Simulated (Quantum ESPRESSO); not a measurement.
# Li2O (Fm-3m): zone-centre phonons, part 3 of 4

Which modes does Li2O (Fm-3m) have at the zone centre?

Quantum ESPRESSO 7.5; DFT LDA, scalar-relativistic, plane waves, JTH PAW pseudopotentials.

So far. Step 6 (Modes with the sum rule): The rule moves no optical mode by more than 0.1 cm⁻¹. Step 7 (Modes along a direction of q (1 0 0)): The field moves one mode, from 480 to 736 cm⁻¹; the others stay.

## 9. Linear response at Γ, volume × 0.94

It starts from a fresh copy of the ground state of step 8.

The input, ph.in:

```
phonons
&inputph
   prefix = 'x'
   outdir = './tmp'
   fildyn = 's.dyn'
   tr2_ph = 1.0d-18
   epsil = .true.
/
0.000000000000 0.000000000000 0.000000000000
```

Started as:

```bash
$ OMP_NUM_THREADS=1 mpirun -n 4 ph.x -nk 4 -in ph.in > ph.out
```

The log of the run:

```text
[banners, grids, parts of the stress and lines that vanish by symmetry left out]
[banner, memory and clock lines left out]
Program PHONON v.7.5

     ./tmp/x.save/

     file Li.upf: wavefunction(s)  1S 2S 0S 2P 0P renormalized
     file O.upf: wavefunction(s)  0S 2P 0P renormalized

     IMPORTANT: XC functional enforced from input :
     Exchange-correlation= PW
                           (   1   4   0   0   0   0   0)
     Any further DFT definition will be discarded
     Please, verify this is what you really want

     G-vector sticks info

     Reading collected, re-writing distributed wavefunctions in ./tmp/

     Number and degeneracy of irreps per q-point
       N         xq(1)         xq(2)         xq(3)   N irreps
       1   0.000000000   0.000000000   0.000000000       3
        3   3   3

     Calculation of q =    0.0000000   0.0000000   0.0000000

     phonons

     bravais-lattice index     =            0
     lattice parameter (alat)  =       5.9034  a.u.
     unit-cell volume          =     145.4795 (a.u.)^3
     number of atoms/cell      =            3
     number of atomic types    =            2
     kinetic-energy cut-off    =      60.0000  Ry
     charge density cut-off    =     480.0000  Ry
     convergence threshold     =      1.0E-18
     beta                      =       0.7000
     number of iterations used =            4
     Exchange-correlation= PW
                           (   1   4   0   0   0   0   0)

     celldm(1)=    5.90345  celldm(2)=    0.00000  celldm(3)=    0.00000
     celldm(4)=    0.00000  celldm(5)=    0.00000  celldm(6)=    0.00000

     crystal axes: (cart. coord. in units of alat)
               a(1) = ( -0.7071  0.0000  0.7071 )
               a(2) = (  0.0000  0.7071  0.7071 )
               a(3) = ( -0.7071  0.7071  0.0000 )

     reciprocal axes: (cart. coord. in units 2 pi/alat)
               b(1) = ( -0.7071 -0.7071  0.7071 )
               b(2) = (  0.7071  0.7071  0.7071 )
               b(3) = ( -0.7071  0.7071 -0.7071 )

     Atoms inside the unit cell:

     Cartesian axes

     site n.  atom      mass           positions (alat units)
        1  Li      6.9400   tau(    1) = (   -1.06066    1.06066    1.06066  )
        2  Li      6.9400   tau(    2) = (   -0.35355    0.35355    0.35355  )
        3  O      15.9990   tau(    3) = (    0.00000    0.00000    0.00000  )

     Computing dynamical matrix for
                    q = (   0.0000000   0.0000000   0.0000000 )

     49 Sym.Ops. (with q -> -q+G )

     G cutoff =  423.7334  (  25821 G-vectors)     FFT grid: ( 45, 45, 45)
     G cutoff =  211.8667  (   9185 G-vectors)  smooth grid: ( 30, 30, 30)
     number of k points=    29
                       cart. coord. in units 2pi/alat
        k(    1) = (   0.0000000   0.0000000   0.0000000), wk =   0.0039062
        k(    2) = (  -0.0883883   0.0883883  -0.0883883), wk =   0.0312500
        k(    3) = (  -0.1767767   0.1767767  -0.1767767), wk =   0.0312500
        [... further k-points left out ...]

     PseudoPot. # 1 for Li read from file:
     ./pseudo/Li.upf
     Pseudo is Projector augmented-wave + core cor, Zval =  3.0
     Shape of augmentation charge: BESSEL
     Using radial grid of  865 points,  5 beta functions with:
                l(1) =   0
                l(2) =   0
                l(3) =   0
                l(4) =   1
                l(5) =   1
     Q(r) pseudized with 0 coefficients

     PseudoPot. # 2 for O  read from file:
     ./pseudo/O.upf
     Pseudo is Projector augmented-wave + core cor, Zval =  6.0
     Shape of augmentation charge: SINC**2
     Using radial grid of  943 points,  4 beta functions with:
                l(1) =   0
                l(2) =   0
                l(3) =   1
                l(4) =   1
     Q(r) pseudized with 0 coefficients

     Mode symmetry, O_h (m-3m)  point group:

     Electric field:
     Dielectric constant
     Born effective charges as d Force / d E

     Atomic displacements:
     There are    3 irreducible representations

     Representation     1      3 modes -  To be done

     Representation     2      3 modes -  To be done

     Representation     3      3 modes -  To be done

     Alpha used in Ewald sum =   2.8000

     Electric Fields Calculation

      iter #   1   av.it.:   6.1
      thresh= 1.000E-02 alpha_mix =  0.700 |ddv_scf|^2 =  1.420E-08

      iter #   2   av.it.:  10.9
      thresh= 1.192E-05 alpha_mix =  0.700 |ddv_scf|^2 =  1.496E-10

      iter #   3   av.it.:  11.0
      thresh= 1.223E-06 alpha_mix =  0.700 |ddv_scf|^2 =  7.288E-12

      iter #   4   av.it.:  11.2
      thresh= 2.700E-07 alpha_mix =  0.700 |ddv_scf|^2 =  9.046E-14

      iter #   5   av.it.:  11.1
      thresh= 3.008E-08 alpha_mix =  0.700 |ddv_scf|^2 =  5.156E-17

      iter #   6   av.it.:  11.3
      thresh= 7.181E-10 alpha_mix =  0.700 |ddv_scf|^2 =  4.063E-19

     End of electric fields calculation

          Dielectric constant in cartesian axis

          (       2.902250781       0.000000000       0.000000000 )
          (       0.000000000       2.902250781       0.000000000 )
          (      -0.000000000       0.000000000       2.902250781 )

          Effective charges (d Force / dE) in cartesian axis without acoustic sum rule applied (asr)

           atom    1  Li    Mean Z*:        0.87741
      Ex  (        0.87741       -0.00000        0.00000 )
      Ey  (       -0.00000        0.87741       -0.00000 )
      Ez  (       -0.00000       -0.00000        0.87741 )
           atom    2  Li    Mean Z*:        0.87741
      Ex  (        0.87741        0.00000        0.00000 )
      Ey  (       -0.00000        0.87741        0.00000 )
      Ez  (        0.00000        0.00000        0.87741 )
           atom    3  O     Mean Z*:       -1.75032
      Ex  (       -1.75032       -0.00000       -0.00000 )
      Ey  (       -0.00000       -1.75032        0.00000 )
      Ez  (       -0.00000        0.00000       -1.75032 )

          Effective charges Sum: Mean:        0.00450
              0.00450       -0.00000       -0.00000
             -0.00000        0.00450        0.00000
             -0.00000        0.00000        0.00450

          Effective charges (d Force / dE) in cartesian axis with asr applied:
           atom    1  Li    Mean Z*:        0.87591
      E*x (        0.87591        0.00000        0.00000 )
      E*y (        0.00000        0.87591       -0.00000 )
      E*z (        0.00000       -0.00000        0.87591 )
           atom    2  Li    Mean Z*:        0.87591
      E*x (        0.87591        0.00000        0.00000 )
      E*y (        0.00000        0.87591       -0.00000 )
      E*z (        0.00000       -0.00000        0.87591 )
           atom    3  O     Mean Z*:       -1.75182
      E*x (       -1.75182       -0.00000       -0.00000 )
      E*y (       -0.00000       -1.75182        0.00000 )
      E*z (       -0.00000        0.00000       -1.75182 )

     Representation #   1 modes #   1   2   3

     Self-consistent Calculation

      iter #   1   av.it.:   5.8
      thresh= 1.000E-02 alpha_mix =  0.700 |ddv_scf|^2 =  9.222E-08

      iter #   2   av.it.:  11.3
      thresh= 3.037E-05 alpha_mix =  0.700 |ddv_scf|^2 =  2.777E-09

      iter #   3   av.it.:  11.5
      thresh= 5.270E-06 alpha_mix =  0.700 |ddv_scf|^2 =  1.002E-11

      iter #   4   av.it.:  11.3
      thresh= 3.165E-07 alpha_mix =  0.700 |ddv_scf|^2 =  3.035E-14

      iter #   5   av.it.:  11.4
      thresh= 1.742E-08 alpha_mix =  0.700 |ddv_scf|^2 =  9.676E-17

      iter #   6   av.it.:  11.3
      thresh= 9.837E-10 alpha_mix =  0.700 |ddv_scf|^2 =  2.633E-18

      iter #   7   av.it.:  11.4
      thresh= 1.623E-10 alpha_mix =  0.700 |ddv_scf|^2 =  2.600E-21

     End of self-consistent calculation

     Convergence has been achieved

     Representation #   2 modes #   4   5   6

     Self-consistent Calculation

      iter #   1   av.it.:   6.9
      thresh= 1.000E-02 alpha_mix =  0.700 |ddv_scf|^2 =  5.432E-07

[...]
End of self-consistent calculation

     Convergence has been achieved

     Representation #   3 modes #   7   8   9

     Self-consistent Calculation

      iter #   1   av.it.:   5.9
      thresh= 1.000E-02 alpha_mix =  0.700 |ddv_scf|^2 =  4.949E-08

      iter #   2   av.it.:  11.6
      thresh= 2.225E-05 alpha_mix =  0.700 |ddv_scf|^2 =  2.100E-09

      iter #   3   av.it.:  11.9
      thresh= 4.583E-06 alpha_mix =  0.700 |ddv_scf|^2 =  1.131E-11

      iter #   4   av.it.:  11.8
      thresh= 3.364E-07 alpha_mix =  0.700 |ddv_scf|^2 =  4.264E-13

      iter #   5   av.it.:  11.2
      thresh= 6.530E-08 alpha_mix =  0.700 |ddv_scf|^2 =  4.056E-16

      iter #   6   av.it.:  11.8
      thresh= 2.014E-09 alpha_mix =  0.700 |ddv_scf|^2 =  3.243E-18

      iter #   7   av.it.:  11.4
      thresh= 1.801E-10 alpha_mix =  0.700 |ddv_scf|^2 =  1.769E-19

     End of self-consistent calculation

     Convergence has been achieved

     Number of q in the star =    1
     List of q in the star:
          1   0.000000000   0.000000000   0.000000000

          Dielectric constant in cartesian axis

          (       2.902250781       0.000000000       0.000000000 )
          (       0.000000000       2.902250781       0.000000000 )
          (      -0.000000000       0.000000000       2.902250781 )

          Effective charges (d Force / dE) in cartesian axis without acoustic sum rule applied (asr)

           atom    1  Li    Mean Z*:        0.87741
      Ex  (        0.87741       -0.00000        0.00000 )
      Ey  (       -0.00000        0.87741       -0.00000 )
      Ez  (       -0.00000       -0.00000        0.87741 )
           atom    2  Li    Mean Z*:        0.87741
      Ex  (        0.87741        0.00000        0.00000 )
      Ey  (       -0.00000        0.87741        0.00000 )
      Ez  (        0.00000        0.00000        0.87741 )
           atom    3  O     Mean Z*:       -1.75032
      Ex  (       -1.75032       -0.00000       -0.00000 )
      Ey  (       -0.00000       -1.75032        0.00000 )
      Ez  (       -0.00000        0.00000       -1.75032 )

          Effective charges Sum: Mean:        0.00450
              0.00450       -0.00000       -0.00000
             -0.00000        0.00450        0.00000
             -0.00000        0.00000        0.00450

          Effective charges (d Force / dE) in cartesian axis with asr applied:
           atom    1  Li    Mean Z*:        0.87591
      E*x (        0.87591        0.00000        0.00000 )
      E*y (        0.00000        0.87591       -0.00000 )
      E*z (        0.00000       -0.00000        0.87591 )
           atom    2  Li    Mean Z*:        0.87591
      E*x (        0.87591        0.00000        0.00000 )
      E*y (        0.00000        0.87591       -0.00000 )
      E*z (        0.00000       -0.00000        0.87591 )
           atom    3  O     Mean Z*:       -1.75182
      E*x (       -1.75182       -0.00000       -0.00000 )
      E*y (       -0.00000       -1.75182        0.00000 )
      E*z (       -0.00000        0.00000       -1.75182 )

     Diagonalizing the dynamical matrix

     q = (    0.000000000   0.000000000   0.000000000 )

 **************************************************************************
     freq (    1) =       0.124663 [THz] =       4.158296 [cm-1]
     freq (    2) =       0.124663 [THz] =       4.158296 [cm-1]
     freq (    3) =       0.124663 [THz] =       4.158296 [cm-1]
     freq (    4) =      16.062918 [THz] =     535.801278 [cm-1]
     freq (    5) =      16.062918 [THz] =     535.801278 [cm-1]
     freq (    6) =      16.062918 [THz] =     535.801278 [cm-1]
     freq (    7) =      18.005838 [THz] =     600.610118 [cm-1]
     freq (    8) =      18.005838 [THz] =     600.610118 [cm-1]
     freq (    9) =      18.005838 [THz] =     600.610118 [cm-1]
 **************************************************************************

     Mode symmetry, O_h (m-3m)  point group:

     freq (   1-   3) =          4.2  [cm-1]   --> T_1u G_15  G_4- I
     freq (   4-   6) =        535.8  [cm-1]   --> T_1u G_15  G_4- I
     freq (   7-   9) =        600.6  [cm-1]   --> T_2g G_25' G_5+ R
```

Run time: 44 s. Hardware: 4 MPI ranks of Arm Neoverse V1, shared host.

This step gave:

| Property | Result |
| --- | --- |
| miss of the charge sum rule | 0.004500 e |
| largest acoustic frequency at the zone centre before the sum rule | 4.16 cm⁻¹ |
| highest optical zone-centre mode (no LO-TO term) | 600.6 cm⁻¹ |
| lowest optical zone-centre mode | 535.8 cm⁻¹ |
| mean high-frequency dielectric constant | 2.902 |
| largest Born charge in size (third of the trace) | 1.750 e |

Born charge (rows field, columns displacement), before the sum rule (e), principal values of the symmetric part by kind of site:

```
atom  atoms with these values    low  middle   high   mean
 Li1                        2   0.88    0.88   0.88   0.88
  O3                        1  -1.75   -1.75  -1.75  -1.75
```

In full for O3:

```
-1.75  0.00  0.00
 0.00 -1.75  0.00
 0.00  0.00 -1.75
```

High-frequency dielectric tensor:

```
2.90 0.00 0.00
0.00 2.90 0.00
0.00 0.00 2.90
```

The highest optical mode without the LO-TO term lies at 600.6 cm⁻¹, and the lowest at 535.8 cm⁻¹.

## 10. Ground state, volume × 0.97

The input, scf.in:

```
&control
   calculation = 'scf'
   prefix = 'x'
   outdir = './tmp'
   pseudo_dir = './pseudo'
   tprnfor = .true.
   tstress = .true.
/
&system
   ibrav = 0
   nat = 3
   ntyp = 2
   ecutwfc = 60.0
   ecutrho = 480.0
   occupations = 'fixed'
   nbnd = 8
/
&electrons
   conv_thr = 1.0d-12
   mixing_beta = 0.7
   electron_maxstep = 100
/
ATOMIC_SPECIES
 Li      6.9400  Li.upf
 O      15.9990  O.upf
CELL_PARAMETERS angstrom
    -2.232233960    0.000000000    2.232233960
     0.000000000    2.232233960    2.232233960
    -2.232233960    2.232233960    0.000000000
ATOMIC_POSITIONS crystal
 Li     0.750000000   0.750000000   0.750000000
 Li     0.250000000   0.250000000   0.250000000
 O      0.000000000   0.000000000   0.000000000
K_POINTS automatic
 8 8 8 0 0 0
```

Started as:

```bash
$ OMP_NUM_THREADS=1 mpirun -n 4 pw.x -nk 4 -in scf.in > scf.out
```

The log of the run:

```text
[banners, grids, parts of the stress and lines that vanish by symmetry left out]
[banner, memory and clock lines left out]
Program PWSCF v.7.5

[...]
kinetic-energy cutoff     =      60.0000  Ry
     charge density cutoff     =     480.0000  Ry
     scf convergence threshold =      1.0E-12
[...]
Exchange-correlation= SLA PW NOGX NOGC
                           (   1   4   0   0   0   0   0)
[...]
48 Sym. Ops., with inversion, found
[...]
number of k points=    29
[...]
End of self-consistent calculation
[...]
highest occupied, lowest unoccupied level (ev):     3.2888    8.2660
!    total energy              =     -70.65937262 Ry
[...]
convergence has been achieved in  11 iterations
[...]
atom    1 type  1   force =     0.00000000    0.00000000   -0.00000000
     atom    2 type  1   force =    -0.00000000   -0.00000000   -0.00000000
     atom    3 type  2   force =    -0.00000000    0.00000000   -0.00000000
     Total force =     0.000000     Total SCF correction =     0.000000
[...]
total   stress  (Ry/bohr**3)                   (kbar)     P=       26.89
[...]
XML data file, charge density, pseudopotentials, collected wavefunctions
```

Elapsed: 3.1 s, on 4 MPI ranks.

Read from the output:

```
volume per atom   : 7.415 Å³
pressure          : 2.689 GPa
gap on the k-mesh : 4.977 eV
```

## 11. Linear response at Γ, volume × 0.97

It starts from a fresh copy of the ground state of step 10.

ph.in is that of step 9.

Started as:

```bash
$ OMP_NUM_THREADS=1 mpirun -n 4 ph.x -nk 4 -in ph.in > ph.out
```

The log of the run:

```text
[banners, grids, parts of the stress and lines that vanish by symmetry left out]
[banner, memory and clock lines left out]
Program PHONON v.7.5

[...]
Exchange-correlation= PW
                           (   1   4   0   0   0   0   0)
[...]
kinetic-energy cut-off    =      60.0000  Ry
     charge density cut-off    =     480.0000  Ry
     convergence threshold     =      1.0E-18
[...]
Exchange-correlation= PW
                           (   1   4   0   0   0   0   0)
[...]
q = (   0.0000000   0.0000000   0.0000000 )
     49 Sym.Ops. (with q -> -q+G )
     G cutoff =  432.7018  (  26565 G-vectors)     FFT grid: ( 45, 45, 45)
     G cutoff =  216.3509  (   9409 G-vectors)  smooth grid: ( 30, 30, 30)
     number of k points=    29
[...]
Mode symmetry, O_h (m-3m)  point group:
[...]
Dielectric constant
[...]
End of electric fields calculation
          Dielectric constant in cartesian axis
[...]
Effective charges Sum: Mean:        0.00447
[...]
Effective charges (d Force / dE) in cartesian axis with asr applied:
           atom    1  Li    Mean Z*:        0.88133
[...]
atom    2  Li    Mean Z*:        0.88133
[...]
atom    3  O     Mean Z*:       -1.76266
[...]
q = (    0.000000000   0.000000000   0.000000000 )
[...]
freq (    1) =       0.065513 [THz] =       2.185262 [cm-1]
     freq (    2) =       0.065513 [THz] =       2.185262 [cm-1]
     freq (    3) =       0.065513 [THz] =       2.185262 [cm-1]
     freq (    4) =      15.199707 [THz] =     507.007664 [cm-1]
     freq (    5) =      15.199707 [THz] =     507.007664 [cm-1]
     freq (    6) =      15.199707 [THz] =     507.007664 [cm-1]
     freq (    7) =      17.376550 [THz] =     579.619325 [cm-1]
     freq (    8) =      17.376550 [THz] =     579.619325 [cm-1]
     freq (    9) =      17.376550 [THz] =     579.619325 [cm-1]
[...]
Mode symmetry, O_h (m-3m)  point group:
     freq (   1-   3) =          2.2  [cm-1]   --> T_1u G_15  G_4- I
     freq (   4-   6) =        507.0  [cm-1]   --> T_1u G_15  G_4- I
     freq (   7-   9) =        579.6  [cm-1]   --> T_2g G_25' G_5+ R
```

The job ended after 45 s (4 MPI ranks).

Read from the output:

```yaml
miss_of_the_charge_sum_rule: 0.004470 e
largest_acoustic_frequency_at_the_zone_centre_before_the_sum_rule: 2.19 cm⁻¹
highest_optical_zone_centre_mode_no_lo_to_term: 579.6 cm⁻¹
lowest_optical_zone_centre_mode: 507.0 cm⁻¹
mean_high_frequency_dielectric_constant: 2.906
largest_born_charge_in_size_third_of_the_trace: 1.761 e
```

Born charge (rows field, columns displacement), before the sum rule (e), principal values of the symmetric part by kind of site:

```
atom  atoms with these values    low  middle   high   mean
 Li1                        2   0.88    0.88   0.88   0.88
  O3                        1  -1.76   -1.76  -1.76  -1.76
```

In full for Li1:

```
0.88 0.00 0.00
0.00 0.88 0.00
0.00 0.00 0.88
```

The highest optical mode without the LO-TO term lies at 579.6 cm⁻¹, -21.0 from the run before, and the lowest at 507.0 cm⁻¹.

## 12. Ground state, volume × 1.03

Changes to scf.in since step 10:

```diff
@@ -26,5 +26,5 @@
 CELL_PARAMETERS angstrom
-    -2.232233960    0.000000000    2.232233960
-     0.000000000    2.232233960    2.232233960
-    -2.232233960    2.232233960    0.000000000
+    -2.277341749    0.000000000    2.277341749
+     0.000000000    2.277341749    2.277341749
+    -2.277341749    2.277341749    0.000000000
 ATOMIC_POSITIONS crystal
```

Started as:

```bash
$ OMP_NUM_THREADS=1 mpirun -n 4 pw.x -nk 4 -in scf.in > scf.out
```

The log of the run:

```text
[banners, grids, parts of the stress and lines that vanish by symmetry left out]
[banner, memory and clock lines left out]
Program PWSCF v.7.5

[...]
kinetic-energy cutoff     =      60.0000  Ry
     charge density cutoff     =     480.0000  Ry
     scf convergence threshold =      1.0E-12
[...]
Exchange-correlation= SLA PW NOGX NOGC
                           (   1   4   0   0   0   0   0)
[...]
48 Sym. Ops., with inversion, found
[...]
number of k points=    29
[...]
End of self-consistent calculation
[...]
highest occupied, lowest unoccupied level (ev):     2.8432    7.7154
!    total energy              =     -70.65946654 Ry
[...]
convergence has been achieved in  12 iterations
[...]
atom    1 type  1   force =     0.00000000    0.00000000   -0.00000000
     atom    2 type  1   force =     0.00000000    0.00000000   -0.00000000
     atom    3 type  2   force =     0.00000000   -0.00000000    0.00000000
     Total force =     0.000000     Total SCF correction =     0.000000
[...]
total   stress  (Ry/bohr**3)                   (kbar)     P=      -29.55
[...]
XML data file, charge density, pseudopotentials, collected wavefunctions
```

Run time: 3.1 s. Hardware: 4 MPI ranks.

Read from the output:

| Quantity | Value |
| --- | --- |
| volume per atom | 7.874 Å³ |
| pressure | -2.955 GPa |
| gap on the k-mesh | 4.872 eV |

(Continued in part 4 of 4.)

[Host names and launcher messages were left out of these logs when they were recorded.]

[Logs are printed without paths, hosts, clocks, repeated set-up lines and the standing remarks that a program may print on its own settings, such as how far it seeks lower states.]

[Hosts, paths, dates, database ids (printed as entryN), source tags and the programs' standing remarks are cut or masked in the printed files.]
